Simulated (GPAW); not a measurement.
## Se K-edge XANES of TaSe2 (R-3m)

Aim: the near-edge shape at the Se K edge of TaSe2 (R-3m), and what the core hole does to it.

Main program and level: GPAW 26.7.0; X-ray absorption from dipole matrix elements to empty bands, plane-wave PAW LDA, without spin-orbit coupling.

The database entry behind the starting cell has ideal inner coordinates that were not refined, so it need not match the best structure at ambient conditions.

## Step 1: Set-up

It takes space group R-3m (No. 166, trigonal). Conventional cell: a = 3.437 Å, b = 3.437 Å, c = 19.210 Å, α = 90.00°, β = 90.00°, γ = 120.00°. Ta has 6 Se at 2.55 Å nearest. Se has 3 Ta at 2.55 Å nearest. Farther neighbours and most contacts between anions are not listed.

## Step 2: Ground state of the crystal

A plain self-consistent run shows whether there is a gap, which decides the set-up of the core-hole run.

scf.py

```python
import numpy as np
from ase import Atoms
from ase.parallel import parprint, paropen
from gpaw import GPAW, PW, FermiDirac, Mixer, MixerDif, setup_paths
from gpaw.test import gen
setup_paths.insert(0, '.')
gen('Se', name='nch1s', xcname='LDA', corehole=(1, 0, 0), write_xml=True)
from gpaw.mpi import world
world.barrier()

atoms = Atoms('TaSe2',
    cell=[[1.7185, 0.99217644, 6.40333333],
     [-1.7185, 0.99217644, 6.40333333],
     [0, -1.98435288, 6.40333333]],
    scaled_positions=[[0, 0, 0],
     [0.75, 0.75, 0.75],
     [0.25, 0.25, 0.25]],
    pbc=True)
atoms.calc = calc = GPAW(legacy_gpaw=True, mode=PW(430), xc='LDA', setups={1: 'nch1s'},
    kpts={'size': (8, 8, 8), 'gamma': True}, occupations=FermiDirac(0.05),
    charge=0, mixer=Mixer(0.1, 5, 50), maxiter=150,
    convergence={'density': 0.0001}, txt='scf.txt')
energy = atoms.get_potential_energy() + calc.get_reference_energy()
ef = calc.get_fermi_level()
out = dict(energy=energy, fermi=ef, forces=atoms.get_forces().tolist())
parprint(f'all-electron energy {energy:.4f} eV, Fermi level {ef:.4f} eV')
ev = np.array([[calc.get_eigenvalues(k, s) for k in range(len(calc.get_ibz_k_points()))] for s in range(calc.get_number_of_spins())])
out['homo'], out['lumo'], out['counts'] = ev[ev < ef].max(), ev[ev > ef].min(), sorted(set((ev < ef).sum((0, 2)).tolist()))
out['filled'] = (ev[:, 0] < ef).sum(1).tolist()
import json
with paropen('out.json', 'w') as f:
    json.dump(out, f)
```

Started as:

```
$ OMP_NUM_THREADS=1 mpirun -n 4 gpaw python scf.py
```

Numbers of over 12 decimals in the logs are rounded to 6 here.

The log of the run:

```text
Input parameters:
  convergence: {density: 0.0001}
  kpts: {gamma: True,
         size: (8, 8, 8)}
  maxiter: 150
  mixer: {backend: pulay,
          beta: 0.1,
          method: separate,
          nmaxold: 5,
          weight: 50}
  mode: {ecut: 430.0,
         name: pw}
  occupations: {fixmagmom: False,
                name: fermi-dirac,
                width: 0.05}
  setups: {1: nch1s}

Initialize ...

[... PAW data sets ...]

Reference energy: -555956.666857  # eV

Spin-paired calculation

[... convergence settings ...]
Symmetries present (total): 2
  [... symmetry matrices ...]

512 k-points: 8 x 8 x 8 Monkhorst-Pack grid + [1/16,1/16,1/16]
150 k-points in the irreducible part of the Brillouin zone
       k-points in crystal coordinates                weights
   0:     0.00000000    0.00000000    0.00000000          1/512
   1:     0.00000000    0.00000000    0.12500000          2/512
   2:     0.00000000    0.00000000    0.25000000          2/512
   3:     0.00000000    0.00000000    0.37500000          2/512
   4:     0.00000000    0.00000000    0.50000000          1/512
   5:     0.12500000   -0.12500000    0.00000000          2/512
   6:     0.12500000   -0.12500000    0.12500000          4/512
   7:     0.12500000   -0.12500000    0.25000000          4/512
   8:     0.12500000   -0.12500000    0.37500000          4/512
   9:     0.12500000   -0.12500000    0.50000000          2/512
          ...
 149:     0.50000000    0.50000000    0.50000000          1/512

Wave functions: Plane wave expansion
  Cutoff energy: 430.000 eV
  Number of coefficients (min, max): 1311, 1339
  Pulay-stress correction: 0.000000 eV/Ang^3 (de/decut=0.000000)
  Using FFTW library
  Wavefunction extrapolation:
    Improved wavefunction reuse through dual PAW basis

Occupation numbers: Fermi-Dirac:
  width: 0.0500  # eV

Eigensolver
   Davidson(niter=2)

Densities:
  Coarse grid: 35*35*35 grid
  Fine grid: 70*70*70 grid
  Total Charge: 0.000000

Density mixing:
  Method: separate
  Backend: pulay
  Linear mixing parameter: 0.1
  old densities: 5
  Width of damping distribution: 1.1
  Damping of long wavelength oscillations: 50

[... Hamiltonian set-up ...]
Number of atoms: 3
Number of atomic orbitals: 21
Number of bands in calculation: 19
Number of valence electrons: 25
Bands to converge: occupied

... initialized

Initializing position-dependent things.

Density initialized from atomic densities
Creating initial wave functions:
  19 bands from LCAO basis set

       Se

       Se

       Ta

Atomic positions and initial magnetic moments

Positions:
   0 Ta     0.000000    0.000000    0.000000    ( 0.0000,  0.0000,  0.0000)
   1 Se     0.000000   -0.000000   14.407500    ( 0.0000,  0.0000,  0.0000)
   2 Se     0.000000    0.000000    4.802500    ( 0.0000,  0.0000,  0.0000)

Unit cell:
           periodic     x           y           z      points  spacing
  1. axis:    yes    1.718500    0.992176    6.403333    35     0.0840
  2. axis:    yes   -1.718500    0.992176    6.403333    35     0.0840
  3. axis:    yes    0.000000   -1.984353    6.403333    35     0.0840

  Lengths:   6.703755   6.703755   6.703755
  Angles:   29.707052  29.707052  29.707052

Effective grid spacing dv^(1/3) = 0.1152

iter:   1   -21.904491
iter:   2   -21.824647   -1.34  -1.24
iter:   3   -21.641628   -1.67  -1.29
iter:   4   -21.629002   -2.70  -1.55
iter:   5   -21.659475   -2.05  -1.65
iter:   6   -21.619922   -2.54  -1.88
iter:   7   -21.619662   -3.53  -2.53
iter:   8   -21.619360c  -3.88  -2.60
iter:   9   -21.618908c  -4.45  -2.81
iter:  10   -21.618919c  -5.45  -3.61
iter:  11   -21.618916c  -6.11  -3.65
iter:  12   -21.618923c  -6.08  -3.75
iter:  13   -21.618916c  -6.84  -3.90
iter:  14   -21.618917c  -7.23  -4.11c
iter:  15   -21.618918c  -7.99c -4.27c

Converged after 15 iterations.

Dipole moment: (-0.000000, -0.000000, 0.000000) |e|*Ang

Energy contributions relative to reference atoms: (reference = -555956.666857)

Kinetic:        +31.674452
Potential:      -31.045486
External:        +0.000000
XC:             -21.875835
Entropy (-ST):   -0.022645
Local:           -0.360726
SIC:             +0.000000
--------------------------
Free energy:    -21.630240
Extrapolated:   -21.618918

Showing only first 2 kpts
 Kpt  Band  Eigenvalues  Occupancy
  0    10      7.50563    1.83565
  0    11      7.65892    0.68480
  0    12      7.65892    0.68480
  0    13      7.74304    0.17651

  1    10      6.58398    2.00000
  1    11      6.66456    2.00000
  1    12      7.49982    1.85233
  1    13      8.40486    0.00000

Fermi level: 7.62629

No gap
No difference between direct/indirect transitions

Forces in eV/Ang:
  0 Ta    0.00000   -0.00000    0.00000
  1 Se    0.00000    0.00000    0.63706
  2 Se    0.00000   -0.00000   -0.63706
Scalar-relativistic atomic LDA calculation for Se (Selenium, Z=34)
Core hole in 1s state (1s occupation: 2.0)
600 radial gridpoints.
|------------------------------------------------|
|------------------------------------------------|
[... the atom generator's iteration count ...]

Energy contributions:
-------------------------
Kinetic:    +2473.673807
XC:           -84.568572
Potential:  -4815.191637
-------------------------
Total:      -2426.086403

state      eigenvalue         ekin         rmax
-----------------------------------------------
1s^2.0 :  -458.454063   585.610500        0.029
2s^2.0 :   -58.944272   113.958427        0.165
2p^6.0 :   -51.926385   111.024402        0.132
3s^2.0 :    -7.811225    26.858720        0.503
3p^6.0 :    -5.612216    24.321149        0.500
3d^10.0:    -1.962010    19.216000        0.451
4s^2.0 :    -0.642093     3.714776        1.502
4p^4.0 :    -0.244602     2.288913        1.798
-----------------------------------------------
(units: Bohr and Hartree)

Generating PAW setup
Kinetic energy of the core from tauc = 2487.595922257786
Cutoffs:
rc(s)=1.600
rc(p)=1.900
rc(d)=1.600
rc(vbar)=1.440
rc(comp)=1.600
rc(nct)=1.900

Kinetic energy of the core states: 2457.088603
Charge: 0.0
Core electrons: 28.0
Valence electrons: 6.0
Pseudo-core charge: 1.089569
Shape function alpha=3.906
Pseudo-electron charge 7.390631
state    eigenvalue         norm
--------------------------------
4s(2) :    -0.642093     1.095786
*s    :     0.357907
4p(4) :    -0.244602     1.027373
*p    :     0.755398
*d    :     0.000000
--------------------------------

Diagonalizing with gridspacing h=0.050

state   all-electron     PAW
-------------------------------
4s:      -0.642093    -0.642657
4p:      -0.244602    -0.244988
*d:                    0.040490
*f:                    0.073581
-------------------------------
all-electron energy -555978.2858 eV, Fermi level 7.6263 eV
```

Wall time 68 s (4 MPI ranks of Intel Xeon Platinum 8559C (Emerald Rapids), shared host); peak memory 0.26 GiB; 4.5 min of CPU time.

The mesh shows no gap, so the system is treated as a metal and the core electron is put at the Fermi level (neutral cell).

## Step 3: Spectrum without a core hole, Se atom 2

Without a hole the spectrum is the empty density of states of the right symmetry on the absorber, weighted by matrix elements. It needs only the small cell and serves as the baseline. The data set with a hole of occupation 0 only carries the core orbital.

The absorber has 3 Ta at 2.55 Å (pyramidal, site symmetry 3m).

xas.py

```python
import numpy as np
from ase import Atoms
from ase.parallel import parprint, paropen
from gpaw import GPAW, PW, FermiDirac, Mixer, MixerDif, setup_paths
from gpaw.test import gen
setup_paths.insert(0, '.')
gen('Se', name='nch1s', xcname='LDA', corehole=(1, 0, 0), write_xml=True)
from gpaw.mpi import world
world.barrier()

atoms = Atoms('TaSe2',
    cell=[[1.7185, 0.99217644, 6.40333333],
     [-1.7185, 0.99217644, 6.40333333],
     [0, -1.98435288, 6.40333333]],
    scaled_positions=[[0, 0, 0],
     [0.75, 0.75, 0.75],
     [0.25, 0.25, 0.25]],
    pbc=True)
atoms.calc = calc = GPAW(legacy_gpaw=True, mode=PW(430), xc='LDA', setups={1: 'nch1s'},
    kpts={'size': (11, 11, 11), 'gamma': True}, occupations=FermiDirac(0.1),
    charge=0, mixer=Mixer(0.1, 5, 50), maxiter=150,
    convergence={'density': 0.0001}, txt='scf.txt')
energy = atoms.get_potential_energy() + calc.get_reference_energy()
ef = calc.get_fermi_level()
out = dict(energy=energy, fermi=ef, forces=atoms.get_forces().tolist())
parprint(f'all-electron energy {energy:.4f} eV, Fermi level {ef:.4f} eV')
ev = np.array([[calc.get_eigenvalues(k, s) for k in range(len(calc.get_ibz_k_points()))] for s in range(calc.get_number_of_spins())])
out['homo'], out['lumo'], out['counts'] = ev[ev < ef].max(), ev[ev > ef].min(), sorted(set((ev < ef).sum((0, 2)).tolist()))
out['filled'] = (ev[:, 0] < ef).sum(1).tolist()

from ase.units import Ha
from gpaw.xas import dipole_matrix_elements
nb = int(calc.get_number_of_electrons() / 2) + 47
top, nb = nb, nb + 8 + nb // 12
nscf = calc.fixed_density(kpts={'size': (6, 6, 6), 'gamma': True}, nbands=nb,
    convergence={'bands': top, 'eigenstates': 1e-5}, maxiter=60, txt='nscf.txt')
cell = atoms.cell.array
ops = [cell.T @ U.T @ np.linalg.inv(cell.T) for U in nscf.wfs.kd.symmetry.op_scc]
E = np.arange(-25, 34, 0.1)
fwhm = np.interp(E, [4, 25], [2.33, 3.5])
Y, X, zero, highest = 0, 0, 1e9, 1e9
for spin in range(nscf.get_number_of_spins()):
    wfs = nscf.wfs
    A = dipole_matrix_elements(wfs.setups[1])
    eps = np.zeros((wfs.kd.nibzkpts, nb))
    d = np.zeros((3, A.shape[1], wfs.kd.nibzkpts, nb), complex)
    for kpt in wfs.kpt_u:
        if kpt.s == spin and 1 in kpt.P_ani:
            eps[kpt.k] = kpt.eps_n * Ha
            d[:, :, kpt.k] = (kpt.weight * wfs.nspins / 2) ** 0.5 * np.inner(A, kpt.P_ani[1])
    world.sum(eps)
    world.sum(d)
    T = np.einsum('amkn,bmkn->abkn', d, d.conj()).real
    T = sum(np.einsum('ai,ijkn,bj->abkn', R, T, R) for R in ops) / len(ops)
    empty = eps > ef
    zero, highest = min(zero, eps[empty].min()), min(highest, eps[:, top - 1].min())
    lines = [(eps, T, empty)] if spin == 0 else lines + [(eps, T, empty)]
for eps, T, empty in lines:
    f = np.einsum('aakn->akn', T).reshape(3, -1)
    x = eps.ravel() - zero
    w = np.interp(x, E, fwhm) / 2.35482
    g = np.exp(-0.5 * ((E[:, None] - x) / w) ** 2) / (w * (2 * np.pi) ** 0.5)
    Y = Y + (f * empty.ravel()) @ g.T
    X = X + (f * ~empty.ravel()) @ g.T
out.update(E=E.round(2).tolist(), xas=Y.tolist(), xes=X.tolist(), zero=zero, valid=highest - zero, nk=len(eps), nb=nb)
for i in range(0, len(E), 10):
    parprint(f'{E[i]:7.2f}', *(f'{v:10.3e}' for v in Y[:, i]))
import json
with paropen('out.json', 'w') as f:
    json.dump(out, f)
```

Started as:

```
$ OMP_NUM_THREADS=1 mpirun -n 4 gpaw python xas.py
```

The log of the run:

```text
Input parameters:
  convergence: {density: 0.0001}
  kpts: {gamma: True,
         size: (11, 11, 11)}
  maxiter: 150
  mixer: {backend: pulay,
          beta: 0.1,
          method: separate,
          nmaxold: 5,
          weight: 50}
  mode: {ecut: 430.0,
         name: pw}
  occupations: {fixmagmom: False,
                name: fermi-dirac,
                width: 0.1}
  setups: {1: nch1s}

Initialize ...

[...]
*p    :     0.755398
*d    :     0.000000
--------------------------------

Diagonalizing with gridspacing h=0.050

state   all-electron     PAW
-------------------------------
4s:      -0.642093    -0.642657
4p:      -0.244602    -0.244988
*d:                    0.040490
*f:                    0.073581
-------------------------------
all-electron energy -555978.3192 eV, Fermi level 7.6284 eV
[...]
32.00  1.046e-07  1.046e-07  1.080e-07
  33.00  1.033e-07  1.033e-07  1.119e-07
[key lines of the parts left out:]
Converged after 14 iterations.
Dipole moment: (-0.000000, -0.000000, 0.000000) |e|*Ang
Free energy:    -21.676476
Fermi level: 7.62839
```

The job ended after 3.3 min (4 MPI ranks; peak memory 0.4 GiB; 13 min of CPU time).

The Se K spectrum, Se atom 2, no core hole (energy from the lowest empty level; intensity scaled to a mean of 1 over the first 20 eV; polarised curves are means over the symmetry-equivalent atoms):

| E (eV) | isotropic | ε ⊥ c | ε ∥ c |
| --- | --- | --- | --- |
| -2.0 | 0.03 | 0.03 | 0.04 |
| -1.5 | 0.09 | 0.09 | 0.10 |
| -1.0 | 0.20 | 0.19 | 0.22 |
| -0.5 | 0.38 | 0.37 | 0.39 |
| 0.0 | 0.59 | 0.60 | 0.58 |
| 0.5 | 0.79 | 0.82 | 0.72 |
| 1.0 | 0.93 | 0.99 | 0.80 |
| 1.5 | 0.97 | 1.05 | 0.80 |
| 2.0 | 0.93 | 1.03 | 0.74 |
| 2.5 | 0.89 | 1.01 | 0.65 |
| 3.0 | 0.91 | 1.07 | 0.59 |
| 3.5 | 1.00 | 1.19 | 0.62 |
| 4.0 | 1.09 | 1.28 | 0.72 |
| 4.5 | 1.12 | 1.24 | 0.87 |
| 5.0 | 1.07 | 1.09 | 1.02 |
| 5.5 | 0.99 | 0.91 | 1.16 |
| 6.0 | 0.95 | 0.78 | 1.29 |
| 6.5 | 0.96 | 0.74 | 1.39 |
| 7.0 | 0.98 | 0.76 | 1.42 |
| 7.5 | 1.01 | 0.82 | 1.40 |
| 8.0 | 1.05 | 0.90 | 1.36 |
| 8.5 | 1.11 | 0.98 | 1.36 |
| 9.0 | 1.16 | 1.06 | 1.37 |
| 9.5 | 1.22 | 1.13 | 1.39 |
| 10.0 | 1.27 | 1.21 | 1.39 |
| 10.5 | 1.32 | 1.30 | 1.37 |
| 11.0 | 1.35 | 1.37 | 1.32 |
| 11.5 | 1.36 | 1.41 | 1.26 |
| 12.0 | 1.33 | 1.40 | 1.18 |
| 12.5 | 1.26 | 1.35 | 1.09 |
| 13.0 | 1.17 | 1.26 | 0.98 |
| 13.5 | 1.06 | 1.15 | 0.88 |
| 14.0 | 0.95 | 1.03 | 0.79 |
| 14.5 | 0.86 | 0.92 | 0.74 |
| 15.0 | 0.79 | 0.83 | 0.72 |
| 15.5 | 0.77 | 0.80 | 0.72 |
| 16.0 | 0.78 | 0.81 | 0.73 |
| 16.5 | 0.81 | 0.85 | 0.74 |
| 17.0 | 0.84 | 0.89 | 0.74 |
| 17.5 | 0.85 | 0.91 | 0.74 |
| 18.0 | 0.85 | 0.90 | 0.74 |
| 18.5 | 0.83 | 0.87 | 0.75 |
| 19.0 | 0.81 | 0.83 | 0.77 |
| 19.5 | 0.79 | 0.79 | 0.79 |
| 20.0 | 0.78 | 0.75 | 0.82 |
| 20.5 | 0.77 | 0.74 | 0.85 |
| 21.0 | 0.77 | 0.73 | 0.87 |
| 21.5 | 0.78 | 0.73 | 0.88 |
| 22.0 | 0.79 | 0.75 | 0.88 |
| 22.5 | 0.80 | 0.77 | 0.86 |
| 23.0 | 0.81 | 0.80 | 0.83 |
| 23.5 | 0.81 | 0.82 | 0.79 |
| 24.0 | 0.82 | 0.85 | 0.76 |
| 24.5 | 0.82 | 0.87 | 0.74 |
| 25.0 | 0.83 | 0.88 | 0.73 |
| 25.5 | 0.83 | 0.88 | 0.73 |
| 26.0 | 0.83 | 0.87 | 0.75 |
| 26.5 | 0.82 | 0.85 | 0.78 |
| 27.0 | 0.81 | 0.81 | 0.81 |
| 27.5 | 0.80 | 0.78 | 0.84 |
| 28.0 | 0.79 | 0.75 | 0.87 |
| 28.5 | 0.79 | 0.74 | 0.89 |
| 29.0 | 0.80 | 0.75 | 0.90 |
| 29.5 | 0.82 | 0.78 | 0.92 |
| 30.0 | 0.86 | 0.83 | 0.94 |
| 30.5 | 0.91 | 0.89 | 0.96 |
| 31.0 | 0.96 | 0.94 | 0.99 |
| 31.5 | 1.00 | 0.99 | 1.02 |
| 32.0 | 1.03 | 1.02 | 1.05 |

Main maxima below 30 eV (height): 1.4 eV (0.97), 4.4 eV (1.12), 11.4 eV (1.36), 17.6 eV (0.85) and 25.8 eV (0.83). A K edge sees empty p states; the first features are Se p mixed into the empty d states of the Ta neighbours, and the broad ones above probably into the cations' higher empty bands.

The same matrix elements for filled bands give the Se K emission of Se atom 2 (ground-state approximation; energy from the lowest empty level, largest value 1):

| E (eV) | emission |
| --- | --- |
| -24.00 | 0.00 |
| -23.25 | 0.00 |
| -22.50 | 0.00 |
| -21.75 | 0.00 |
| -21.00 | 0.00 |
| -20.25 | 0.00 |
| -19.50 | 0.00 |
| -18.75 | 0.00 |
| -18.00 | 0.00 |
| -17.25 | 0.00 |
| -16.50 | 0.00 |
| -15.75 | 0.00 |
| -15.00 | 0.00 |
| -14.25 | 0.01 |
| -13.50 | 0.01 |
| -12.75 | 0.01 |
| -12.00 | 0.00 |
| -11.25 | 0.00 |
| -10.50 | 0.00 |
| -9.75 | 0.00 |
| -9.00 | 0.00 |
| -8.25 | 0.02 |
| -7.50 | 0.07 |
| -6.75 | 0.20 |
| -6.00 | 0.40 |
| -5.25 | 0.62 |
| -4.50 | 0.81 |
| -3.75 | 0.96 |
| -3.00 | 0.99 |
| -2.25 | 0.85 |
| -1.50 | 0.60 |
| -0.75 | 0.35 |
| 0.00 | 0.16 |
| 0.75 | 0.06 |
| 1.50 | 0.02 |
| 2.25 | 0.00 |
| 3.00 | 0.00 |

Emission maxima: -3.2 eV (1.00).

## Step 4: Reference energy of the supercell

The photon energy needs a difference of total energies, so the cell and mesh of the coming hole run are first run without a hole.

Edit scf.py of step 2 so:

```diff
@@ -10,12 +10,21 @@
 
-atoms = Atoms('TaSe2',
-    cell=[[1.7185, 0.99217644, 6.40333333],
-     [-1.7185, 0.99217644, 6.40333333],
-     [0, -1.98435288, 6.40333333]],
+atoms = Atoms('Ta4Se8',
+    cell=[[-3.437, 5.95305863, 0],
+     [-3.437, -5.95305863, 0],
+     [0, 3.96870575, 6.40333333]],
     scaled_positions=[[0, 0, 0],
+     [0, 0.5, 0],
+     [0.5, 0.5, 0],
+     [0.5, 0, 0],
+     [0.25, 0.75, 0.25],
+     [0.25, 0.25, 0.25],
+     [0.75, 0.25, 0.25],
+     [0.75, 0.75, 0.25],
+     [0.75, 0.25, 0.75],
      [0.75, 0.75, 0.75],
-     [0.25, 0.25, 0.25]],
+     [0.25, 0.75, 0.75],
+     [0.25, 0.25, 0.75]],
     pbc=True)
-atoms.calc = calc = GPAW(legacy_gpaw=True, mode=PW(430), xc='LDA', setups={1: 'nch1s'},
-    kpts={'size': (8, 8, 8), 'gamma': True}, occupations=FermiDirac(0.05),
+atoms.calc = calc = GPAW(legacy_gpaw=True, mode=PW(430), xc='LDA', setups={4: 'nch1s'},
+    kpts={'size': (3, 3, 3), 'gamma': True}, occupations=FermiDirac(0.1),
     charge=0, mixer=Mixer(0.1, 5, 50), maxiter=150,
```

Started as:

```
$ OMP_NUM_THREADS=1 mpirun -n 4 gpaw python scf.py
```

The log of the run:

```text
Input parameters:
  convergence: {density: 0.0001}
  kpts: {gamma: True,
         size: (3, 3, 3)}
  maxiter: 150
  mixer: {backend: pulay,
          beta: 0.1,
          method: separate,
          nmaxold: 5,
          weight: 50}
  mode: {ecut: 430.0,
         name: pw}
  occupations: {fixmagmom: False,
                name: fermi-dirac,
                width: 0.1}
  setups: {4: nch1s}

Initialize ...

[...]
4s(2) :    -0.642093     1.095786
*s    :     0.357907
4p(4) :    -0.244602     1.027373
*p    :     0.755398
*d    :     0.000000
--------------------------------

Diagonalizing with gridspacing h=0.050

state   all-electron     PAW
-------------------------------
4s:      -0.642093    -0.642657
4p:      -0.244602    -0.244988
*d:                    0.040490
*f:                    0.073581
-------------------------------
all-electron energy -2223913.0877 eV, Fermi level 7.7031 eV
[key lines of the parts left out:]
Converged after 16 iterations.
Dipole moment: (0.000000, 0.000000, 0.000000) |e|*Ang
Free energy:    -86.565303
Fermi level: 7.70310
```

The job ended after 37 s (4 MPI ranks; peak memory 0.27 GiB).

Reference energy: -2223913.088 eV with the cores included.

[end of part 1 of 3]

[Banner, clock and machine lines of the logs are left out without a mark of their own.]

[Logs are printed without paths, hosts, clocks, repeated set-up lines and the standing remarks that a program may print on its own settings, such as how far it seeks lower states.]

[Hosts, paths, dates, database ids (printed as entryN), source tags and the programs' standing remarks are cut or masked in the printed files.]

[Lists of maxima count a maximum above −3 eV only where it reaches 4 % of the highest in the window and stands out from its surroundings by 2 % of it (1.5 % where it reaches 55 %); shoulders and weaker maxima are passed over, and of the rest the first, up to two pre-edge ones and the few strongest are named.]
